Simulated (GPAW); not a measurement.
# A GW run on GaP (R-3m) in GPAW, with inputs changed

Aim: change inputs of a GW run on GaP (R-3m) and see what moves.

Calculated with GPAW 26.7.0; LDA and many-body steps on it, plane waves.

## (1) Set-up

Symmetry: R-3m, No. 166, trigonal system. Conventional cell: a = 3.886 Å, b = 3.886 Å, c = 19.292 Å, α = 90.00°, β = 90.00°, γ = 120.00°. Ga has 3 P at 2.40 Å and 1 Ga at 2.49 Å nearest. Nearest to P lie 1 P at 2.21 Å and 3 Ga at 2.40 Å. Farther neighbours are not listed.

Coordinates:

```xyz
4
Lattice="1.9430 1.1218 6.4308 -1.9430 1.1218 6.4308 0.0000 -2.2436 6.4308" Properties=species:S:1:pos:R:3 pbc="T T T"
Ga    0.0000    0.0000    8.3994
Ga    0.0000    0.0000   10.8930
P     0.0000    0.0000    1.1072
P     0.0000    0.0000   18.1853
```

The cell and positions are those that the Materials Project relaxed with its own functionals (PBE, PBE+U or r2SCAN), kept fixed. This is not the form that GaP usually takes at ambient conditions.

## (2) Base

This step: GPAW 26.7.0; G0W0 on LDA, plane waves, PAW.

Now the one-shot GW correction: screening in the RPA, then the self-energy of the levels asked for.

The input, run.py:

```python
import json
import numpy as np
from gpaw.mpi import world
from gpaw.response.g0w0 import G0W0

gw = G0W0('full.gpw',
    filename='gw',
    kpts=[0, 10],
    bands=(6, 10),
    ecut=39,
    nbands=46,
    integrate_gamma='WS',
    ppa=True)
gw.calculate()
res = {mode: {k: v for k, v in r.items() if k != 'sigma_eskwn'}
       for mode, r in gw.all_results.items()}

if world.rank == 0:
    with open('result.json', 'w') as f:
        json.dump(res, f, default=lambda x: x.tolist())
```

Command:

```bash
$ mpirun -n 4 gpaw python run.py
```

Numbers of over 12 decimals in the logs are rounded to 6 here.

The log of the run:

```text
Using integrator: PointIntegrator
FrequencyGridDescriptor(from 0.000+0.000j to 0.000+27.211j eV, 2 points)
Nonperiodic BCs:  [False False False]
Using integrator: PointIntegrator
FrequencyGridDescriptor(from 0.000+0.000j to 0.000+27.211j eV, 2 points)
Nonperiodic BCs:  [False False False]
  ___  _ _ _
 |   || | | |
 | | || | | |
 |__ ||_____|
 |___|

BZ k-points: Symmetries present (total): 12

  [... matrices ...]
64 k-points: 4 x 4 x 4 Monkhorst-Pack grid + [1/8,1/8,1/8]
13 k-points in the irreducible part of the Brillouin zone
       k-points in crystal coordinates                weights
   0:     0.00000000    0.00000000    0.00000000          1/64
   1:     0.25000000    0.00000000   -0.25000000          6/64
   2:     0.25000000    0.00000000    0.00000000          6/64
   3:     0.25000000    0.25000000   -0.25000000          6/64
   4:     0.25000000    0.25000000    0.00000000          6/64
   5:     0.25000000    0.25000000    0.25000000          2/64
   6:     0.50000000    0.00000000    0.00000000          3/64
   7:     0.50000000    0.25000000   -0.25000000          6/64
   8:     0.50000000    0.25000000    0.00000000         12/64
   9:     0.50000000    0.25000000    0.25000000          6/64
          ...
  12:     0.50000000    0.50000000    0.50000000          1/64

Distributing spins, k-points and bands (1 x 2 x 4) over 4 processes
Number of blocks: 1

Quasi particle states:
k-points (IBZ indices): [0, 10]
Band range: (6, 10)
  [... matrices ...]
Computational parameters:
Plane wave cut-off: 39 eV
Number of bands: 46
Coulomb cutoff: None
Broadening: 0.1 eV

fxc modes: GW
Kernel: RPA
Using Godby-Needs plasmon-pole approximation:
  Fitting energy: i*E0, E0 = 1.000 Hartree
Summing all q:

Calculating screened Coulomb potential
No Coulomb truncation
FrequencyGridDescriptor(from 0.000+0.000j to 0.000+27.211j eV, 2 points)
Removing empty qpoint cache files...

Calculating chi0 body with:
    Ground state adapter containing:
    Number of spins: 1
    Number of kpoints: 64
    Number of irreducible kpoints: 13
    Number of completely occupied states: 8
    Number of partially occupied states: 8
    Occupied states memory: 5.233765 M / cpu

    Linear response parametrization:
    q_c: [0.0, 0.0, 0.0]
    Number of frequency points: 2
    Planewave cutoff: 39.0
    Number of bands: 46
    Number of planewaves: 37
    Broadening (eta): 1e-06
    comm.size: 4
    kncomm.size: 4
    blockcomm.size: 1

    Memory estimate of potentially large arrays:
        chi0_wGG: 0.041779 M / cpu
Integrating chi0 body.

Symmetries of q_c:
    Direct symmetries (Uq -> q): 12
    Indirect symmetries (TUq -> q): 0
In total 12 allowed symmetries.

  [... matrices ...]
13 groups of equivalent kpoints. 79.6875% reduction.

Integral kind: response function
Integrating chi0 head and wings.

Symmetries of q_c:
    Direct symmetries (Uq -> q): 12
    Indirect symmetries (TUq -> q): 0
In total 12 allowed symmetries.

  [... matrices ...]
13 groups of equivalent kpoints. 79.6875% reduction.

Integral kind: response function wings

Calculating chi0 body with:
    Ground state adapter containing:
    Number of spins: 1
    Number of kpoints: 64
    Number of irreducible kpoints: 13
    Number of completely occupied states: 8
    Number of partially occupied states: 8
    Occupied states memory: 5.233765 M / cpu

    Linear response parametrization:
[... the further q-points ...]

Results:
f:      Occupation numbers
eps:     KS-eigenvalues [eV]
vxc:     KS vxc [eV]
exx:     Exact exchange [eV]
sigma:   Self-energies [eV]
dsigma:  Self-energy derivatives
Z:       Renormalization factors
qp:      QP-energies [eV]

k-point 0 (0): (0.000, 0.000, 0.000)                GW
band       f     eps     vxc     exx   sigma  dsigma       Z      qp
                                                                   GW
   6   1.000   4.662 -14.865 -16.248   1.902  -0.276   0.784   5.069
   7   1.000   4.662 -14.865 -16.248   1.902  -0.276   0.784   5.069
   8   0.000   5.655 -12.632  -8.178  -3.183  -0.256   0.796   6.667
   9   0.000   6.035 -16.210 -11.463  -2.929  -0.266   0.790   7.471

k-point 1 (10): (0.500, 0.500, 0.000)                GW
band       f     eps     vxc     exx   sigma  dsigma       Z      qp
                                                                   GW
   6   1.000   3.456 -14.072 -15.894   2.240  -0.285   0.778   3.781
   7   1.000   4.167 -13.476 -14.540   1.563  -0.271   0.787   4.559
   8   0.000   5.386 -11.806  -7.844  -3.056  -0.258   0.795   6.107
   9   0.000   6.033 -10.825  -6.537  -3.339  -0.252   0.799   6.791
```

Run time: 48 s. Hardware: 4 MPI ranks of Arm Neoverse V1, shared host; peak memory 1.5 GiB; 3.2 min of CPU time.

This step gave:

* G0W0 gap on the points computed: 1.038 eV
* least direct G0W0 gap on the computed points: 1.548 eV
* Z at the valence top: 0.7837
* Z at the conduction bottom: 0.7950
* starting gap on the mesh: 0.7240 eV
* k of the valence top: 0, 0, 0
* k of the conduction bottom: 0.5, 0.5, 0

The gap on the mesh goes from 0.72 eV to 1.04 eV, a correction of +0.31 eV.

## (3) Treatment of q = 0

Edit run.py of step 2 so:

```diff
@@ -9,5 +9,5 @@
     bands=(6, 10),
-    ecut=39,
-    nbands=46,
-    integrate_gamma='WS',
+    ecut=52,
+    nbands=71,
+    integrate_gamma='reciprocal',
     ppa=True)
```

Command:

```bash
$ mpirun -n 4 gpaw python run.py
```

The log of the run:

```text
Using integrator: PointIntegrator
FrequencyGridDescriptor(from 0.000+0.000j to 0.000+27.211j eV, 2 points)
Nonperiodic BCs:  [False False False]
Using integrator: PointIntegrator
FrequencyGridDescriptor(from 0.000+0.000j to 0.000+27.211j eV, 2 points)
Nonperiodic BCs:  [False False False]
  ___  _ _ _
 |   || | | |
 | | || | | |
 |__ ||_____|
 |___|

BZ k-points: Symmetries present (total): 12

  [... matrices ...]
64 k-points: 4 x 4 x 4 Monkhorst-Pack grid + [1/8,1/8,1/8]
13 k-points in the irreducible part of the Brillouin zone
       k-points in crystal coordinates                weights
   0:     0.00000000    0.00000000    0.00000000          1/64
   1:     0.25000000    0.00000000   -0.25000000          6/64
   2:     0.25000000    0.00000000    0.00000000          6/64
[...]
9:     0.50000000    0.25000000    0.25000000          6/64
          ...
  12:     0.50000000    0.50000000    0.50000000          1/64

Distributing spins, k-points and bands (1 x 2 x 4) over 4 processes
Number of blocks: 1

Quasi particle states:
k-points (IBZ indices): [0, 10]
Band range: (6, 10)
  [... matrices ...]
Computational parameters:
Plane wave cut-off: 52 eV
Number of bands: 71
Coulomb cutoff: None
Broadening: 0.1 eV

fxc modes: GW
Kernel: RPA
Using Godby-Needs plasmon-pole approximation:
  Fitting energy: i*E0, E0 = 1.000 Hartree
Summing all q:

Calculating screened Coulomb potential
No Coulomb truncation
FrequencyGridDescriptor(from 0.000+0.000j to 0.000+27.211j eV, 2 points)
Removing empty qpoint cache files...

Calculating chi0 body with:
    Ground state adapter containing:
    Number of spins: 1
    Number of kpoints: 64
    Number of irreducible kpoints: 13
    Number of completely occupied states: 8
    Number of partially occupied states: 8
[...]
q_c: [0.0, 0.0, 0.0]
    Number of frequency points: 2
    Planewave cutoff: 52.0
    Number of bands: 71
    Number of planewaves: 61
    Broadening (eta): 1e-06
    comm.size: 4
    kncomm.size: 4
    blockcomm.size: 1

    Memory estimate of potentially large arrays:
        chi0_wGG: 0.113556 M / cpu
Integrating chi0 body.

Symmetries of q_c:
    Direct symmetries (Uq -> q): 12
    Indirect symmetries (TUq -> q): 0
In total 12 allowed symmetries.

  [... matrices ...]
13 groups of equivalent kpoints. 79.6875% reduction.

Integral kind: response function
Integrating chi0 head and wings.

Symmetries of q_c:
    Direct symmetries (Uq -> q): 12
    Indirect symmetries (TUq -> q): 0
In total 12 allowed symmetries.

  [... matrices ...]
13 groups of equivalent kpoints. 79.6875% reduction.

Integral kind: response function wings

Calculating chi0 body with:
    Ground state adapter containing:
    Number of spins: 1
    Number of kpoints: 64
    Number of irreducible kpoints: 13
    Number of completely occupied states: 8
    Number of partially occupied states: 8
    Occupied states memory: 5.233765 M / cpu

[... the further q-points ...]

Results:
f:      Occupation numbers
eps:     KS-eigenvalues [eV]
vxc:     KS vxc [eV]
exx:     Exact exchange [eV]
sigma:   Self-energies [eV]
dsigma:  Self-energy derivatives
Z:       Renormalization factors
qp:      QP-energies [eV]

k-point 0 (0): (0.000, 0.000, 0.000)                GW
band       f     eps     vxc     exx   sigma  dsigma       Z      qp
                                                                   GW
   6   1.000   4.662 -14.865 -16.248   1.484  -0.277   0.783   4.742
   7   1.000   4.662 -14.865 -16.248   1.484  -0.277   0.783   4.742
   8   0.000   5.655 -12.632  -8.178  -3.262  -0.255   0.797   6.605
[...]
k-point 1 (10): (0.500, 0.500, 0.000)                GW
band       f     eps     vxc     exx   sigma  dsigma       Z      qp
                                                                   GW
[...]
8   0.000   5.386 -11.806  -7.844  -3.151  -0.258   0.795   6.031
   9   0.000   6.033 -10.825  -6.537  -3.423  -0.250   0.800   6.725
```

The job ended after 73 s (4 MPI ranks; peak memory 1.5 GiB; 4.9 min of CPU time).

Numbers from this step:

```
G0W0 gap on the points computed              : 1.289 eV
least direct G0W0 gap on the computed points : 1.740 eV
Z at the valence top                         : 0.7829
Z at the conduction bottom                   : 0.7950
starting gap on the mesh                     : 0.7240 eV
k of the valence top                         : 0, 0, 0
k of the conduction bottom                   : 0.5, 0.5, 0
```

Against G0W0 in GPAW (4×4×4 mesh, 46 bands, screening to 39 eV, Godby-Needs plasmon pole), the gap moves by +0.252 eV.

## (4) Correction for sheets without truncation

Edit run.py of step 3 so:

```diff
@@ -11,4 +11,5 @@
     nbands=71,
-    integrate_gamma='reciprocal',
-    ppa=True)
+    integrate_gamma='sphere',
+    ppa=True,
+    q0_correction=True)
 gw.calculate()
```

Command:

```bash
$ mpirun -n 4 gpaw python run.py
```

The log of the run:

```text
Using integrator: PointIntegrator
FrequencyGridDescriptor(from 0.000+0.000j to 0.000+27.211j eV, 2 points)
Nonperiodic BCs:  [False False False]
Using integrator: PointIntegrator
FrequencyGridDescriptor(from 0.000+0.000j to 0.000+27.211j eV, 2 points)
Nonperiodic BCs:  [False False False]

--- the script ended with ---
AssertionError
```

Wall time 12 s (4 MPI ranks); peak memory 0.62 GiB.

The run stopped with an error after 12 s.

The fault put into this input: correction for sheets without truncation.

## (5) The runs together

Times are wall times on 4 MPI ranks of Arm Neoverse V1, shared host. The host was busy with other work, so they are no guide to cost.

| run | mesh | bands | screening cutoff (eV) | DFT gap (eV) | gap on the mesh (eV) | direct (eV) | time |
| --- | --- | --- | --- | --- | --- | --- | --- |
| base | 4×4×4 | 46 | 39 | 0.724 | 1.038 | 1.548 | 48 s |
| treatment of q = 0 | 4×4×4 | 71 | 52 | 0.724 | 1.289 | 1.740 | 73 s |

## (6) What came out

* base: 1.038 eV
* treatment of q = 0: 1.289 eV
* known limits: not at the basis limit; no spin-orbit coupling

In words: Treatment of q = 0: +0.252 eV against base (keys changed: ecut_chi, nbands and integrate_gamma; the shift is their joint effect). Bands and cutoff are finite, so the gap is not at the basis limit. The miss can reach some tenths of an eV and take either sign; the mesh is an error of its own. These stock PAW sets were not made for GW; the filled d or f shell of Ga lies in the frozen core, which bears on start and correction. In the G0W0 runs levels were corrected at 2 k points alone, so a gap called «on the mesh» is the least over those, and an edge elsewhere would be missed. The many-body steps are scalar-relativistic: spin-orbit coupling is not in them.

[Paths, hosts, dates, memory and timing lines, banners, echoed tables and standing remarks are left out of the program output.]

[Logs are printed without paths, hosts, clocks, repeated set-up lines and the standing remarks that a program may print on its own settings, such as how far it seeks lower states.]

[Runs of the session that timed out or met a known fault of the program may be left out.]

[Hosts, paths, dates, database ids (printed as entryN), source tags and the programs' standing remarks are cut or masked in the printed files.]
